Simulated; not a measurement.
**CuS (F-43m): how robust is the cRPA U?**

What does U in CuS (F-43m) depend on besides the window?

Main program and level: unnamed code; constrained RPA on LDA, plane waves, PAW.

This is a report of a sequence of runs, with most program output left out.

## Step 1: The structure

It takes space group F-43m (No. 216, cubic). Conventional cell: a = 5.160 Å, b = 5.160 Å, c = 5.160 Å, α = 90.00°, β = 90.00°, γ = 90.00°. Nearest to Cu lie 4 S at 2.23 Å. S has 4 Cu at 2.23 Å nearest. Farther neighbours and most contacts between anions are not listed.

The cell and positions are those that the Materials Project relaxed with its own functionals (PBE, PBE+U or r2SCAN), kept fixed. The default PAW set here is soft_2. Its files were made with PBE.

## Step 2: Base: Cu d, bands v5 to v1, 6×6×6 mesh, medium accuracy

Constrained RPA screens the interaction with every transition except those inside the target bands, which a later many-body model would treat itself.

input.yaml reads:

```yaml
crystal:
  lattice:
    - [-2.58003011, -2.58003011, 0.0]
    - [-2.58003011, 0.0, -2.58003011]
    - [0.0, -2.58003011, -2.58003011]
  atoms:
    - { symbol: Cu, position: [0.25, 0.25, 0.25] }
    - { symbol: S, position: [0.0, 0.0, 0.0] }
kpoints:
  mp_grid: { grid: [12, 12, 12] }
hamiltonian:
  xc: lda
scf:
  occupations: { method: gaussian, width: 0.08 }
  n_extra_bands: 19
  max_iter: 150
output:
  crpa:
    kmesh: [6, 6, 6]
    target_bands: [v5, v1]
    projections: [{ species: Cu, l: d, shell: 3 }]
  local_orbitals:
    kmesh: [6, 6, 6]
    orbitals: [{ species: Cu, l: d, shell: 3 }]
    window: { bands: [v5, v1] }
    seedname: lo
```

On the command line:

```
$ dft run input.yaml --threads 4 --pin off --max-ram 9216MiB --backend cpu --events-out ev --progress --plain --runs-dir out
```

Elapsed: 2.9 min, on 4 threads of Arm Neoverse V1, shared host; peak memory 0.5 GiB.

This step gave:

```
U                                                 : 4.589 eV
U prime (inter-orbital)                           : 3.658 eV
J                                                 : 0.4548 eV
bare V                                            : 18.00 eV
bare J                                            : 0.5846 eV
stated bound on U                                 : 0.01522 eV
U over bare V                                     : 0.2550
electrons in the window                           : 9.000
head of the constrained inverse dielectric matrix : 0.2308
least eigenvalue of the projection's overlap      : 0.3021
target functions                                  : 5
bands in the sums                                 : 26
r.m.s. miss of the model bands                    : 0.01193 eV
width of the target bands                         : 4.237 eV
weight of the projected orbitals in the window    : 0.7132
```

On the Cu d shell, screening brings the on-site interaction from 18.0 eV down to U = 4.59 eV.

## Step 3: Changed: 4×4×4 mesh

input.yaml, the sections that differ from step 2:

```yaml
output:
  crpa:
    kmesh: [4, 4, 4]
    target_bands: [v5, v1]
    projections: [{ species: Cu, l: d, shell: 3 }]
# crystal, kpoints, hamiltonian, scf: as in step 2
```

Wall time 28 s (4 threads); peak memory 0.42 GiB; 1.8 min of CPU time.

Numbers from this step:

```yaml
u: 4.557 eV
u_prime_inter_orbital: 3.628 eV
j: 0.4551 eV
bare_v: 18.06 eV
bare_j: 0.5848 eV
stated_bound_on_u: 0.01465 eV
u_over_bare_v: 0.2523
electrons_in_the_window: 9.000
head_of_the_constrained_inverse_dielectric_matrix: 0.2151
least_eigenvalue_of_the_projection_s_overlap: 0.3021
target_functions: 5
bands_in_the_sums: 26
width_of_the_target_bands: 4.237 eV
weight_of_the_projected_orbitals_in_the_window: 0.7132
```

On the Cu d shell, screening brings the on-site interaction from 18.1 eV down to U = 4.56 eV.

## Step 4: Changed: 8×8×8 mesh

Edit input.yaml of step 3 so:

```diff
@@ -18,3 +18,3 @@
   crpa:
-    kmesh: [4, 4, 4]
+    kmesh: [8, 8, 8]
     target_bands: [v5, v1]
```

Elapsed: 13 min, on 4 threads; peak memory 0.65 GiB; 50 min of CPU time.

Numbers from this step:

| Item | Value |
| --- | --- |
| U | 4.604 eV |
| U prime (inter-orbital) | 3.672 eV |
| J | 0.4550 eV |
| bare V | 17.98 eV |
| bare J | 0.5847 eV |
| stated bound on U | 0.01561 eV |
| U over bare V | 0.2560 |
| electrons in the window | 9.000 |
| head of the constrained inverse dielectric matrix | 0.2328 |
| least eigenvalue of the projection's overlap | 0.3021 |
| target functions | 5 |
| bands in the sums | 26 |
| width of the target bands | 4.237 eV |
| weight of the projected orbitals in the window | 0.7132 |

On the Cu d shell, screening brings the on-site interaction from 18.0 eV down to U = 4.60 eV.

## Step 5: Changed: 2×2×2 mesh

Edit input.yaml of step 4 so:

```diff
@@ -18,3 +18,3 @@
   crpa:
-    kmesh: [8, 8, 8]
+    kmesh: [2, 2, 2]
     target_bands: [v5, v1]
```

Elapsed: 4.4 s, on 4 threads; peak memory 0.4 GiB; 15 s of CPU time.

Numbers from this step:

```
U                                                 : 3.844 eV
U prime (inter-orbital)                           : 2.950 eV
J                                                 : 0.4413 eV
bare V                                            : 18.17 eV
bare J                                            : 0.5742 eV
stated bound on U                                 : 0.01504 eV
U over bare V                                     : 0.2115
electrons in the window                           : 9
head of the constrained inverse dielectric matrix : 0.1255
least eigenvalue of the projection's overlap      : 0.3021
target functions                                  : 5
bands in the sums                                 : 26
width of the target bands                         : 4.237 eV
weight of the projected orbitals in the window    : 0.7132
```

On the Cu d shell, screening brings the on-site interaction from 18.2 eV down to U = 3.84 eV.

## Step 6: Changed: accuracy high

Edit input.yaml of step 5 so:

```diff
@@ -18,4 +18,5 @@
   crpa:
-    kmesh: [2, 2, 2]
+    kmesh: [6, 6, 6]
     target_bands: [v5, v1]
     projections: [{ species: Cu, l: d, shell: 3 }]
+    accuracy: high
```

The job ended after 4.8 min (4 threads; peak memory 0.57 GiB).

This step gave:

| Item | Value |
| --- | --- |
| U | 4.593 eV |
| U prime (inter-orbital) | 3.662 eV |
| J | 0.4549 eV |
| bare V | 18.00 eV |
| bare J | 0.5846 eV |
| stated bound on U | 7.77e-4 eV |
| U over bare V | 0.2552 |
| electrons in the window | 9.000 |
| head of the constrained inverse dielectric matrix | 0.2308 |
| least eigenvalue of the projection's overlap | 0.3021 |
| target functions | 5 |
| bands in the sums | 26 |
| width of the target bands | 4.237 eV |
| weight of the projected orbitals in the window | 0.7132 |

On the Cu d shell, screening brings the on-site interaction from 18.0 eV down to U = 4.59 eV.

## Step 7: Changed: accuracy low

Edit input.yaml of step 6 so:

```diff
@@ -21,2 +21,2 @@
     projections: [{ species: Cu, l: d, shell: 3 }]
-    accuracy: high
+    accuracy: low
```

The job ended after 2.5 min (4 threads; peak memory 0.47 GiB; 9.6 min of CPU time).

Numbers from this step:

```
U                                                 : 4.582 eV
U prime (inter-orbital)                           : 3.652 eV
J                                                 : 0.4544 eV
bare V                                            : 18.00 eV
bare J                                            : 0.5846 eV
stated bound on U                                 : 0.05942 eV
U over bare V                                     : 0.2546
electrons in the window                           : 9.000
head of the constrained inverse dielectric matrix : 0.2308
least eigenvalue of the projection's overlap      : 0.3021
target functions                                  : 5
bands in the sums                                 : 26
width of the target bands                         : 4.237 eV
weight of the projected orbitals in the window    : 0.7132
```

On the Cu d shell, screening brings the on-site interaction from 18.0 eV down to U = 4.58 eV.

## Step 8: Changed: volume -3 %

The cell differs from the one that the last finished run ended in (a 3.649 → 3.612 Å, b 3.649 → 3.612 Å, c 3.649 → 3.612 Å).

input.yaml, the sections that differ from step 7:

```yaml
crystal:
  lattice:
    - [-2.5539674179, -2.5539674179, 0.0]
    - [-2.5539674179, 0.0, -2.5539674179]
    - [0.0, -2.5539674179, -2.5539674179]
  atoms:
    - { symbol: Cu, position: [0.25, 0.25, 0.25] }
    - { symbol: S, position: [0.0, 0.0, 0.0] }
output:
  crpa:
    kmesh: [6, 6, 6]
    target_bands: [v5, v1]
    projections: [{ species: Cu, l: d, shell: 3 }]
  local_orbitals:
    kmesh: [6, 6, 6]
    orbitals: [{ species: Cu, l: d, shell: 3 }]
    window: { bands: [v5, v1] }
    seedname: lo
# kpoints, hamiltonian, scf: as in step 7
```

Run time: 2.9 min. Hardware: 4 threads; peak memory 0.51 GiB.

Numbers from this step:

* U: 4.560 eV
* U prime (inter-orbital): 3.635 eV
* J: 0.4521 eV
* bare V: 17.93 eV
* bare J: 0.5815 eV
* stated bound on U: 0.01467 eV
* U over bare V: 0.2543
* electrons in the window: 9.000
* head of the constrained inverse dielectric matrix: 0.2284
* least eigenvalue of the projection's overlap: 0.2999
* target functions: 5
* bands in the sums: 26
* r.m.s. miss of the model bands: 0.01230 eV
* width of the target bands: 4.436 eV
* weight of the projected orbitals in the window: 0.7105

On the Cu d shell, screening brings the on-site interaction from 17.9 eV down to U = 4.56 eV.

## Step 9: Changed: volume -6 %

The cell differs from the one that the last finished run ended in (a 3.612 → 3.574 Å, b 3.612 → 3.574 Å, c 3.612 → 3.574 Å).

Edit input.yaml of step 8 so:

```diff
@@ -2,5 +2,5 @@
   lattice:
-    - [-2.5539674179, -2.5539674179, 0.0]
-    - [-2.5539674179, 0.0, -2.5539674179]
-    - [0.0, -2.5539674179, -2.5539674179]
+    - [-2.5273616558, -2.5273616558, 0.0]
+    - [-2.5273616558, 0.0, -2.5273616558]
+    - [0.0, -2.5273616558, -2.5273616558]
   atoms:
```

Wall time 2.7 min (4 threads); peak memory 0.51 GiB.

This step gave:

| Item | Value |
| --- | --- |
| U | 4.526 eV |
| U prime (inter-orbital) | 3.609 eV |
| J | 0.4491 eV |
| bare V | 17.86 eV |
| bare J | 0.5780 eV |
| stated bound on U | 0.01464 eV |
| U over bare V | 0.2534 |
| electrons in the window | 9.000 |
| head of the constrained inverse dielectric matrix | 0.2259 |
| least eigenvalue of the projection's overlap | 0.2974 |
| target functions | 5 |
| bands in the sums | 26 |
| r.m.s. miss of the model bands | 0.01276 eV |
| width of the target bands | 4.653 eV |
| weight of the projected orbitals in the window | 0.7074 |

On the Cu d shell, screening brings the on-site interaction from 17.9 eV down to U = 4.53 eV.

## Step 10: Changed: potentials

input.yaml, the sections that differ from step 9:

```yaml
crystal:
  lattice:
    - [-2.58003011, -2.58003011, 0.0]
    - [-2.58003011, 0.0, -2.58003011]
    - [0.0, -2.58003011, -2.58003011]
  atoms:
    - { symbol: Cu, position: [0.25, 0.25, 0.25] }
    - { symbol: S, position: [0.0, 0.0, 0.0] }
hamiltonian:
  xc: lda
  pseudopotentials: { kind: paw, source: dft }
output:
  crpa:
    kmesh: [6, 6, 6]
    target_bands: [v5, v1]
    projections: [{ species: Cu, l: d, shell: 3 }]
# kpoints, scf: as in step 9
```

Elapsed: 6.8 min, on 4 threads; peak memory 0.72 GiB; 26 min of CPU time.

Numbers from this step:

| Quantity | Value |
| --- | --- |
| U | 4.593 eV |
| U prime (inter-orbital) | 3.663 eV |
| J | 0.4541 eV |
| bare V | 18.00 eV |
| bare J | 0.5845 eV |
| stated bound on U | 0.004438 eV |
| U over bare V | 0.2552 |
| electrons in the window | 9.000 |
| head of the constrained inverse dielectric matrix | 0.2309 |
| least eigenvalue of the projection's overlap | 0.3019 |
| target functions | 5 |
| bands in the sums | 26 |
| width of the target bands | 4.233 eV |
| weight of the projected orbitals in the window | 0.7134 |

On the Cu d shell, screening brings the on-site interaction from 18.0 eV down to U = 4.59 eV.

## Step 11: Side by side

Times are wall times on 4 threads of Arm Neoverse V1, shared host, good to a factor of about two.

| run | bare V (eV) | U (eV) | J (eV) | bound on U (eV) | width (eV) | time |
| --- | --- | --- | --- | --- | --- | --- |
| target window | 18.00 | 4.589 | 0.455 | 0.0152 | 4.24 | 2.9 min |
| 4×4×4 mesh | 18.06 | 4.557 | 0.455 | 0.0146 | 4.24 | 28 s |
| 8×8×8 mesh | 17.98 | 4.604 | 0.455 | 0.0156 | 4.24 | 13 min |
| 2×2×2 mesh | 18.17 | 3.844 | 0.441 | 0.0150 | 4.24 | 4.4 s |
| accuracy high | 18.00 | 4.593 | 0.455 | 0.0008 | 4.24 | 4.8 min |
| accuracy low | 18.00 | 4.582 | 0.454 | 0.0594 | 4.24 | 2.5 min |
| volume -3 % | 17.93 | 4.560 | 0.452 | 0.0147 | 4.44 | 2.9 min |
| volume -6 % | 17.86 | 4.526 | 0.449 | 0.0146 | 4.65 | 2.7 min |
| potentials | 18.00 | 4.593 | 0.454 | 0.0044 | 4.23 | 6.8 min |

## Step 12: Summary of results

```yaml
target_window: U 4.59 eV, J 0.45 eV
4x4x4_mesh: U 4.56 eV, J 0.46 eV
8x8x8_mesh: U 4.60 eV, J 0.45 eV
2x2x2_mesh: U 3.84 eV, J 0.44 eV
accuracy_high: U 4.59 eV, J 0.45 eV
accuracy_low: U 4.58 eV, J 0.45 eV
volume_minus_3: U 4.56 eV, J 0.45 eV
volume_minus_6: U 4.53 eV, J 0.45 eV
potentials: U 4.59 eV, J 0.45 eV
```

What this shows: 4×4×4 mesh moves U by −0.03 eV at 0.16 times the time. 8×8×8 mesh moves U by +0.01 eV (within the solver's bounds, for the mean over orbitals) at 4.5 times the time. 2×2×2 mesh moves U by −0.74 eV at 0.025 times the time. Accuracy high moves U by +0.004 eV (within the solver's bounds, for the mean over orbitals). Accuracy low moves U by −0.01 eV (within the solver's bounds, for the mean over orbitals). Volume -3 % moves U by −0.03 eV (within the solver's bounds, for the mean over orbitals). Volume -6 % moves U by −0.06 eV. Potentials moves U by +0.004 eV (within the solver's bounds, for the mean over orbitals) at 2.4 times the time. The printed bound covers the solver alone, not the mesh. The parent state is non-magnetic and the interaction static (zero frequency); U depends on the window and the orbitals, so it belongs to this model alone.

[Paths, hosts, dates, memory and timing lines, banners, echoed tables and standing remarks are left out of the program output.]

[Logs are printed without paths, hosts, clocks, repeated set-up lines and the standing remarks that a program may print on its own settings, such as how far it seeks lower states.]

[Runs of the session that timed out or met a known fault of the program may be left out.]

[Hosts, paths, dates, database ids (printed as entryN), source tags and the programs' standing remarks are cut or masked in the printed files.]
